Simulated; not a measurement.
# H_N (+3) in a 120-atom cell of Be3N2 (P6_3/mmc)

One charge state (+3) of a hydrogen on a lattice site in Be3N2 (P6_3/mmc), run in a cell of 120 host atoms with 1 N taken out and 1 H put in.

Method: plane-wave PAW DFT, PBEsol and r2SCAN; relaxation and single points of a defect supercell at fixed charge in a uniform background.

Report form: the programs' logs are mostly left out.

## 1. Set-up

The cell holds 120 atoms: 72 Be, 47 N and 1 H. Cell: a = 9.829 Å, b = 9.829 Å, c = 9.710 Å, α = 90.0°, β = 90.0°, γ = 120.0°. It derives from Be3N2 (space group P6_3/mmc). Nearest the centre at fractional (0.500, 0.500, 0.500): H112 at 0.00 Å, Be42 at 1.81 Å, Be70 at 1.81 Å, Be95 at 1.81 Å, Be94 at 1.81 Å, Be101 at 1.81 Å, Be6 at 1.81 Å, Be103 at 2.43 Å. The cell carries charge +3.

The host's dielectric constants go in as inputs: (4.54, 4.54, 5.47) for the electrons alone, (11.71, 11.71, 32.82) with the ions, from a response run on this crystal (DFPT, PBEsol) at that run's own cell.

The cell's shortest repeat is 9.7 Å.

The total moment is held at 1 μB.

## 2. Geometry, PBEsol

Each atom starts 0.05 Å or so off its site in a random direction: a symmetric start keeps its symmetry, and would miss off-centre moves and Jahn–Teller distortions. Forces are taken at one point at (¼, ¼, ¼). The cell holds 3 electrons fewer than the neutral one, with a uniform background that keeps it neutral on the whole. The electron count is odd, so at least one spin is unpaired; this run locks the moment at 1 μB.

File qp3_M1.relax/input.yaml:

```yaml
crystal:
  lattice:
    - [8.51188336, 4.91433815, 0.0]
    - [-8.51188336, 4.91433815, 0.0]
    - [0.0, 0.0, 9.71005664]
  atoms:
    - { symbol: Be, position: [0.0, 0.33333333, 0.07824696] }
    - { symbol: Be, position: [0.16666667, 0.16666667, 0.07824696] }
    - { symbol: Be, position: [0.33333333, 0.0, 0.07824696] }
    - { symbol: Be, position: [0.0, 0.16666667, 0.57824696] }
    - { symbol: Be, position: [0.16666667, 0.0, 0.57824696] }
    - { symbol: Be, position: [0.33333333, 0.33333333, 0.57824696] }
    - { symbol: Be, position: [0.0, 0.16666667, 0.92175304] }
    - { symbol: Be, position: [0.16666667, 0.0, 0.92175304] }
    - { symbol: Be, position: [0.33333333, 0.33333333, 0.92175304] }
    - { symbol: Be, position: [0.0, 0.33333333, 0.42175304] }
    - { symbol: Be, position: [0.16666667, 0.16666667, 0.42175304] }
    - { symbol: Be, position: [0.33333333, 0.0, 0.42175304] }
    - { symbol: Be, position: [0.0, 0.0, 0.25] }
    - { symbol: Be, position: [0.16666667, 0.33333333, 0.25] }
    - { symbol: Be, position: [0.33333333, 0.16666667, 0.25] }
    - { symbol: Be, position: [0.0, 0.0, 0.75] }
    - { symbol: Be, position: [0.16666667, 0.33333333, 0.75] }
    - { symbol: Be, position: [0.33333333, 0.16666667, 0.75] }
    - { symbol: "N", position: [0.0, 0.0, 0.0] }
    - { symbol: "N", position: [0.16666667, 0.33333333, 0.0] }
    - { symbol: "N", position: [0.33333333, 0.16666667, 0.0] }
    - { symbol: "N", position: [0.0, 0.0, 0.5] }
    - { symbol: "N", position: [0.16666667, 0.33333333, 0.5] }
    - { symbol: "N", position: [0.33333333, 0.16666667, 0.5] }
    - { symbol: "N", position: [0.0, 0.33333333, 0.25] }
    - { symbol: "N", position: [0.16666667, 0.16666667, 0.25] }
    - { symbol: "N", position: [0.33333333, 0.0, 0.25] }
    - { symbol: "N", position: [0.0, 0.16666667, 0.75] }
    - { symbol: "N", position: [0.16666667, 0.0, 0.75] }
    - { symbol: "N", position: [0.33333333, 0.33333333, 0.75] }
    - { symbol: Be, position: [0.0, 0.83333333, 0.07824696] }
    - { symbol: Be, position: [0.16666667, 0.66666667, 0.07824696] }
    - { symbol: Be, position: [0.33333333, 0.5, 0.07824696] }
    - { symbol: Be, position: [0.0, 0.66666667, 0.57824696] }
    - { symbol: Be, position: [0.16666667, 0.5, 0.57824696] }
    - { symbol: Be, position: [0.33333333, 0.83333333, 0.57824696] }
    - { symbol: Be, position: [0.0, 0.66666667, 0.92175304] }
    - { symbol: Be, position: [0.16666667, 0.5, 0.92175304] }
    - { symbol: Be, position: [0.33333333, 0.83333333, 0.92175304] }
    - { symbol: Be, position: [0.0, 0.83333333, 0.42175304] }
    - { symbol: Be, position: [0.16666667, 0.66666667, 0.42175304] }
    - { symbol: Be, position: [0.33333333, 0.5, 0.42175304] }
    - { symbol: Be, position: [0.0, 0.5, 0.25] }
    - { symbol: Be, position: [0.16666667, 0.83333333, 0.25] }
    - { symbol: Be, position: [0.33333333, 0.66666667, 0.25] }
    - { symbol: Be, position: [0.0, 0.5, 0.75] }
    - { symbol: Be, position: [0.16666667, 0.83333333, 0.75] }
    - { symbol: Be, position: [0.33333333, 0.66666667, 0.75] }
    - { symbol: "N", position: [0.0, 0.5, 0.0] }
    - { symbol: "N", position: [0.16666667, 0.83333333, 0.0] }
    - { symbol: "N", position: [0.33333333, 0.66666667, 0.0] }
    - { symbol: "N", position: [0.0, 0.5, 0.5] }
    - { symbol: "N", position: [0.16666667, 0.83333333, 0.5] }
    - { symbol: "N", position: [0.33333333, 0.66666667, 0.5] }
    - { symbol: "N", position: [0.0, 0.83333333, 0.25] }
    - { symbol: "N", position: [0.16666667, 0.66666667, 0.25] }
    - { symbol: "N", position: [0.33333333, 0.5, 0.25] }
    - { symbol: "N", position: [0.0, 0.66666667, 0.75] }
    - { symbol: "N", position: [0.16666667, 0.5, 0.75] }
    - { symbol: "N", position: [0.33333333, 0.83333333, 0.75] }
    - { symbol: Be, position: [0.5, 0.33333333, 0.07824696] }
    - { symbol: Be, position: [0.66666667, 0.16666667, 0.07824696] }
    - { symbol: Be, position: [0.83333333, 0.0, 0.07824696] }
    - { symbol: Be, position: [0.5, 0.16666667, 0.57824696] }
    - { symbol: Be, position: [0.66666667, 0.0, 0.57824696] }
    - { symbol: Be, position: [0.83333333, 0.33333333, 0.57824696] }
    - { symbol: Be, position: [0.5, 0.16666667, 0.92175304] }
    - { symbol: Be, position: [0.66666667, 0.0, 0.92175304] }
    - { symbol: Be, position: [0.83333333, 0.33333333, 0.92175304] }
    - { symbol: Be, position: [0.5, 0.33333333, 0.42175304] }
    - { symbol: Be, position: [0.66666667, 0.16666667, 0.42175304] }
    - { symbol: Be, position: [0.83333333, 0.0, 0.42175304] }
    - { symbol: Be, position: [0.5, 0.0, 0.25] }
    - { symbol: Be, position: [0.66666667, 0.33333333, 0.25] }
    - { symbol: Be, position: [0.83333333, 0.16666667, 0.25] }
    - { symbol: Be, position: [0.5, 0.0, 0.75] }
    - { symbol: Be, position: [0.66666667, 0.33333333, 0.75] }
    - { symbol: Be, position: [0.83333333, 0.16666667, 0.75] }
    - { symbol: "N", position: [0.5, 0.0, 0.0] }
    - { symbol: "N", position: [0.66666667, 0.33333333, 0.0] }
    - { symbol: "N", position: [0.83333333, 0.16666667, 0.0] }
    - { symbol: "N", position: [0.5, 0.0, 0.5] }
    - { symbol: "N", position: [0.66666667, 0.33333333, 0.5] }
    - { symbol: "N", position: [0.83333333, 0.16666667, 0.5] }
    - { symbol: "N", position: [0.5, 0.33333333, 0.25] }
    - { symbol: "N", position: [0.66666667, 0.16666667, 0.25] }
    - { symbol: "N", position: [0.83333333, 0.0, 0.25] }
    - { symbol: "N", position: [0.5, 0.16666667, 0.75] }
    - { symbol: "N", position: [0.66666667, 0.0, 0.75] }
    - { symbol: "N", position: [0.83333333, 0.33333333, 0.75] }
    - { symbol: Be, position: [0.5, 0.83333333, 0.07824696] }
    - { symbol: Be, position: [0.66666667, 0.66666667, 0.07824696] }
    - { symbol: Be, position: [0.83333333, 0.5, 0.07824696] }
    - { symbol: Be, position: [0.5, 0.66666667, 0.57824696] }
    - { symbol: Be, position: [0.66666667, 0.5, 0.57824696] }
    - { symbol: Be, position: [0.83333333, 0.83333333, 0.57824696] }
    - { symbol: Be, position: [0.5, 0.66666667, 0.92175304] }
    - { symbol: Be, position: [0.66666667, 0.5, 0.92175304] }
    - { symbol: Be, position: [0.83333333, 0.83333333, 0.92175304] }
    - { symbol: Be, position: [0.5, 0.83333333, 0.42175304] }
    - { symbol: Be, position: [0.66666667, 0.66666667, 0.42175304] }
    - { symbol: Be, position: [0.83333333, 0.5, 0.42175304] }
    - { symbol: Be, position: [0.5, 0.5, 0.25] }
    - { symbol: Be, position: [0.66666667, 0.83333333, 0.25] }
    - { symbol: Be, position: [0.83333333, 0.66666667, 0.25] }
    - { symbol: Be, position: [0.5, 0.5, 0.75] }
    - { symbol: Be, position: [0.66666667, 0.83333333, 0.75] }
    - { symbol: Be, position: [0.83333333, 0.66666667, 0.75] }
    - { symbol: "N", position: [0.5, 0.5, 0.0] }
    - { symbol: "N", position: [0.66666667, 0.83333333, 0.0] }
    - { symbol: "N", position: [0.83333333, 0.66666667, 0.0] }
    - { symbol: H, position: [0.5, 0.5, 0.5] }
    - { symbol: "N", position: [0.66666667, 0.83333333, 0.5] }
    - { symbol: "N", position: [0.83333333, 0.66666667, 0.5] }
    - { symbol: "N", position: [0.5, 0.83333333, 0.25] }
    - { symbol: "N", position: [0.66666667, 0.66666667, 0.25] }
    - { symbol: "N", position: [0.83333333, 0.5, 0.25] }
    - { symbol: "N", position: [0.5, 0.66666667, 0.75] }
    - { symbol: "N", position: [0.66666667, 0.5, 0.75] }
    - { symbol: "N", position: [0.83333333, 0.83333333, 0.75] }
  host:
    repeats: [2, 2, 1]
    atoms:
      - { symbol: Be, position: [0.0, 0.66666667, 0.07824696] }
      - { symbol: Be, position: [0.33333333, 0.33333333, 0.07824696] }
      # ... 28 more atoms of the perfect host
total_charge: 3
basis:
  ecutwfc: 420
  xc_grid: 2
hamiltonian:
  xc: pbesol
kpoints:
  mp_grid: { grid: [1, 1, 1], shift: [0.25, 0.25, 0.25] }
magnetization:
  spin_polarized: true
  initial_magnetization: 1
  spin_locking: { lock_magnetization: hard }
scf:
  occupations: { method: fixed }
  max_iter: 100
output:
  forces: true
  charged_corrections:
    epsilon: [4.54, 4.54, 5.47]
    static_epsilon: [11.71, 11.71, 32.82]
    defect_position: [0.5, 0.5, 0.5]
relax:
  f_tol: 0.02
  max_steps: 80
  random_displacement: { amplitude: 0.05, seed: 9434 }
checkpoint:
  write: "../qp3_M1.relax.run"
  compress: false
  write_wavefunctions: true
  write_every: 100000
```

On the command line:

```
$ dft run input.yaml --threads 4 --pin off --max-ram 7536MiB --backend cpu --events-out ev --progress --plain --runs-dir out
```

It took 3.3 min on 4 threads of Arm Neoverse V2, shared host; peak memory 2.9 GiB.

The steps of the relaxation:

| step | energy less that of the first step (eV) | largest force component (eV/Å) |
| --- | --- | --- |
| 1 | 0.0000 | 2.6681 |
| 2 | -3.2776 | 1.4123 |
| 3 | -4.4401 | 0.2252 |
| 4 | -4.3474 | 0.4057 |
| 5 | -4.4884 | 0.0359 |
| 6 | -4.4911 | 0.0360 |
| 7 | -4.4815 | 0.1498 |
| 8 | -4.4919 | 0.0107 |

Relaxation steps 4, 7 were tried and not accepted.

The atoms that moved most (Å, from the sites as typed, ahead of the random displacement, the mean shift of all atoms taken out):

| atom | dx | dy | dz | length |
| --- | --- | --- | --- | --- |
| Be95 | 0.213 | 0.119 | 0.064 | 0.253 |
| Be101 | -0.004 | 0.242 | -0.064 | 0.250 |
| Be70 | 0.193 | -0.119 | -0.056 | 0.234 |
| Be94 | -0.191 | 0.101 | 0.053 | 0.223 |
| Be6 | -0.005 | -0.196 | 0.046 | 0.201 |
| Be42 | -0.169 | -0.099 | -0.044 | 0.201 |
| Be104 | -0.017 | 0.003 | -0.089 | 0.090 |
| Be15 | -0.007 | -0.005 | -0.089 | 0.089 |

The largest force component ends at 0.0107 eV/Å, within the tolerance of 0.02 eV/Å. The energy fell by 4.49 eV, counted from the randomly displaced start.

Neighbours of H112 at the end:

| atom | distance (Å) |
| --- | --- |
| Be42 | 1.935 |
| Be6 | 1.946 |
| Be94 | 2.015 |
| Be70 | 2.048 |
| Be101 | 2.111 |
| Be95 | 2.123 |
| Be103 | 2.470 |
| Be106 | 2.471 |

## 3. Single point on the relaxed structure

Defect states can disperse in a cell of this size, so the energy is taken again at a 2×2×2 shifted mesh, on the relaxed structure. This run also reports how far each state near the gap is spread, and the spin density at the nuclei.

The sampling is now a 2×2×2 shifted mesh.

File qp3_M1.point/input.yaml:

```yaml
crystal:
  checkpoint: "../qp3_M1.relax.run"
  host: checkpoint
total_charge: 3
basis:
  ecutwfc: 420
  xc_grid: 2
hamiltonian:
  xc: pbesol
kpoints:
  mp_grid: { grid: [2, 2, 2], shift: [0.5, 0.5, 0.5] }
magnetization:
  spin_polarized: true
  initial_magnetization: 1
  spin_locking: { lock_magnetization: hard }
scf:
  occupations: { method: fermi_dirac, width: 0.01 }
  max_iter: 100
output:
  forces: true
  eigenvalues: true
  charged_corrections:
    epsilon: [4.54, 4.54, 5.47]
    static_epsilon: [11.71, 11.71, 32.82]
    defect_position: [0.5, 0.5, 0.5]
  eigenstates: { localisation: true }
  populations: true
  efg: {}
checkpoint:
  read: "../qp3_M1.relax.run"
  write: "../qp3_M1.point.run"
  compress: false
  write_wavefunctions: false
  write_every: 100000
```

Elapsed: 4.2 min, on 4 threads; peak memory 5.2 GiB.

Under PBEsol at a 2×2×2 shifted mesh the largest force component on this structure is 0.18 eV/Å, so it isn't at rest in these settings.

From eigenstates.tsv, first k-point; energies on the run's zero. The participation number counts the atoms that a state is spread over, of 120; bands count from 0.

| spin | band | energy (eV) | occupation | participation | largest share on | share |
| --- | --- | --- | --- | --- | --- | --- |
| down | 183 | 7.098 | 1.00 | 58.0 | N82 | 0.03 |
| down | 184 | 7.175 | 1.00 | 49.2 | N26 | 0.05 |
| down | 185 | 7.202 | 1.00 | 63.6 | N87 | 0.03 |
| down | 186 | 7.249 | 1.00 | 60.8 | N26 | 0.03 |
| down | 187 | 7.271 | 1.00 | 53.7 | N59 | 0.03 |
| down | 188 | 7.568 | 0.44 | 58.7 | N26 | 0.03 |
| down | 189 | 11.414 | 0.00 | 22.9 | H112 | 0.12 |
| down | 190 | 11.598 | 0.00 | 16.3 | H112 | 0.15 |
| down | 191 | 11.789 | 0.00 | 22.5 | H112 | 0.13 |
| down | 192 | 12.238 | 0.00 | 107.8 | Be13 | 0.01 |
| down | 193 | 12.275 | 0.00 | 85.0 | Be107 | 0.02 |
| up | 183 | 7.075 | 1.00 | 57.8 | N82 | 0.03 |
| up | 184 | 7.132 | 1.00 | 49.5 | N26 | 0.05 |
| up | 185 | 7.165 | 1.00 | 63.4 | N26 | 0.03 |
| up | 186 | 7.218 | 1.00 | 62.2 | N19 | 0.03 |
| up | 187 | 7.231 | 1.00 | 54.6 | N59 | 0.03 |
| up | 188 | 7.524 | 1.00 | 59.3 | N26 | 0.03 |
| up | 189 | 11.408 | 0.00 | 22.8 | H112 | 0.12 |
| up | 190 | 11.592 | 0.00 | 16.3 | H112 | 0.15 |
| up | 191 | 11.783 | 0.00 | 22.4 | H112 | 0.13 |
| up | 192 | 12.234 | 0.00 | 107.8 | Be13 | 0.01 |
| up | 193 | 12.271 | 0.00 | 85.0 | Be107 | 0.02 |

Löwdin populations of the atoms near the centre, and their excess over far atoms of the same element, which can also hold differences between inequivalent host sites (the log counts sites from 0):

| atom | distance from the centre (Å) | electrons | excess |
| --- | --- | --- | --- |
| H112 | 0.07 | 1.566 | - |
| Be42 | 2.00 | 0.527 | 0.011 |
| Be6 | 2.00 | 0.528 | 0.011 |
| Be94 | 2.03 | 0.526 | 0.010 |
| Be70 | 2.03 | 0.526 | 0.010 |
| Be101 | 2.06 | 0.526 | 0.009 |
| Be95 | 2.06 | 0.525 | 0.009 |
| Be103 | 2.47 | 0.522 | 0.006 |

The atoms' spheres hold 0.73 of the 1 μB, none over 0.03 μB.

Isotropic hyperfine couplings from the contact spin densities (Fermi contact term with core polarisation, no dipolar part), the largest:

| atom | isotope | distance from the centre (Å) | contact spin density (e/Å³) | A (MHz) |
| --- | --- | --- | --- | --- |
| Be44 | 9Be | 6.17 | -0.00857 | 0.8 |
| Be47 | 9Be | 6.17 | -0.00853 | 0.8 |
| Be75 | 9Be | 6.17 | -0.00852 | 0.8 |
| Be16 | 9Be | 5.49 | -0.00851 | 0.8 |
| Be78 | 9Be | 6.18 | -0.00851 | 0.8 |
| Be13 | 9Be | 5.49 | -0.00850 | 0.8 |
| Be76 | 9Be | 5.49 | -0.00823 | 0.8 |
| Be46 | 9Be | 5.49 | -0.00822 | 0.8 |
| Be73 | 9Be | 5.48 | -0.00821 | 0.8 |
| Be43 | 9Be | 5.48 | -0.00820 | 0.8 |

## 4. Single point on the relaxed structure, r2SCAN

r2SCAN on the same structure is run to see how far the result rests on the functional, though not on the errors that semilocal functionals share; the sampling changes too, to one point at (¼, ¼, ¼), so differences hold both changes. This run also reports how far each state near the gap is spread, and the spin density at the nuclei.

The sampling is now one point at (¼, ¼, ¼).

qp3_M1.r2scan/input.yaml, as its differences from qp3_M1.point/input.yaml of step 3:

```diff
@@ -5,8 +5,8 @@
 basis:
-  ecutwfc: 420
+  ecutwfc: 500
   xc_grid: 2
 hamiltonian:
-  xc: pbesol
+  xc: r2scan
 kpoints:
-  mp_grid: { grid: [2, 2, 2], shift: [0.5, 0.5, 0.5] }
+  mp_grid: { grid: [1, 1, 1], shift: [0.25, 0.25, 0.25] }
 magnetization:
@@ -29,4 +29,3 @@
 checkpoint:
-  read: "../qp3_M1.relax.run"
-  write: "../qp3_M1.point.run"
+  write: "../qp3_M1.r2scan.run"
   compress: false
```

Run time: 1.8 min. Hardware: 4 threads; peak memory 3.5 GiB; 7.2 min of CPU time.

Under r2SCAN at one point at (¼, ¼, ¼) the largest force component on this structure is 0.08 eV/Å.

Under r2SCAN at one point at (¼, ¼, ¼), the highest filled state is spin up, spread over 61 of 120 atoms, and the lowest empty one, 0.11 eV above it, is spin down, spread over 59 of 120 atoms.

The atoms' spheres hold 0.76 of the 1 μB, none over 0.03 μB.

Contact couplings A = (2/3) μ0 ge μB gN μN ρs / (2S h), for each element's most abundant magnetic isotope:

| atom | isotope | distance from the centre (Å) | contact spin density (e/Å³) | A (MHz) |
| --- | --- | --- | --- | --- |
| N26 | 14N | 4.09 | 0.0299 | 1.4 |
| N120 | 14N | 4.11 | 0.0288 | 1.4 |
| Be13 | 9Be | 5.49 | -0.0146 | 1.4 |
| Be16 | 9Be | 5.49 | -0.0145 | 1.4 |
| N27 | 14N | 4.96 | 0.0281 | 1.3 |

(Continued in part 2 of 2.)

[Logs are printed without paths, hosts, clocks, repeated set-up lines and the standing remarks that a program may print on its own settings, such as how far it seeks lower states.]

[Hosts, paths, dates, database ids (printed as entryN), source tags and the programs' standing remarks are cut or masked in the printed files.]

[A defect's name tells the site on which it was built; relaxed atoms can leave that site.]

[For some hosts the program warned that the k-mesh of the response run may be too coarse for force constants and the static dielectric constant; such warnings are not shown here.]
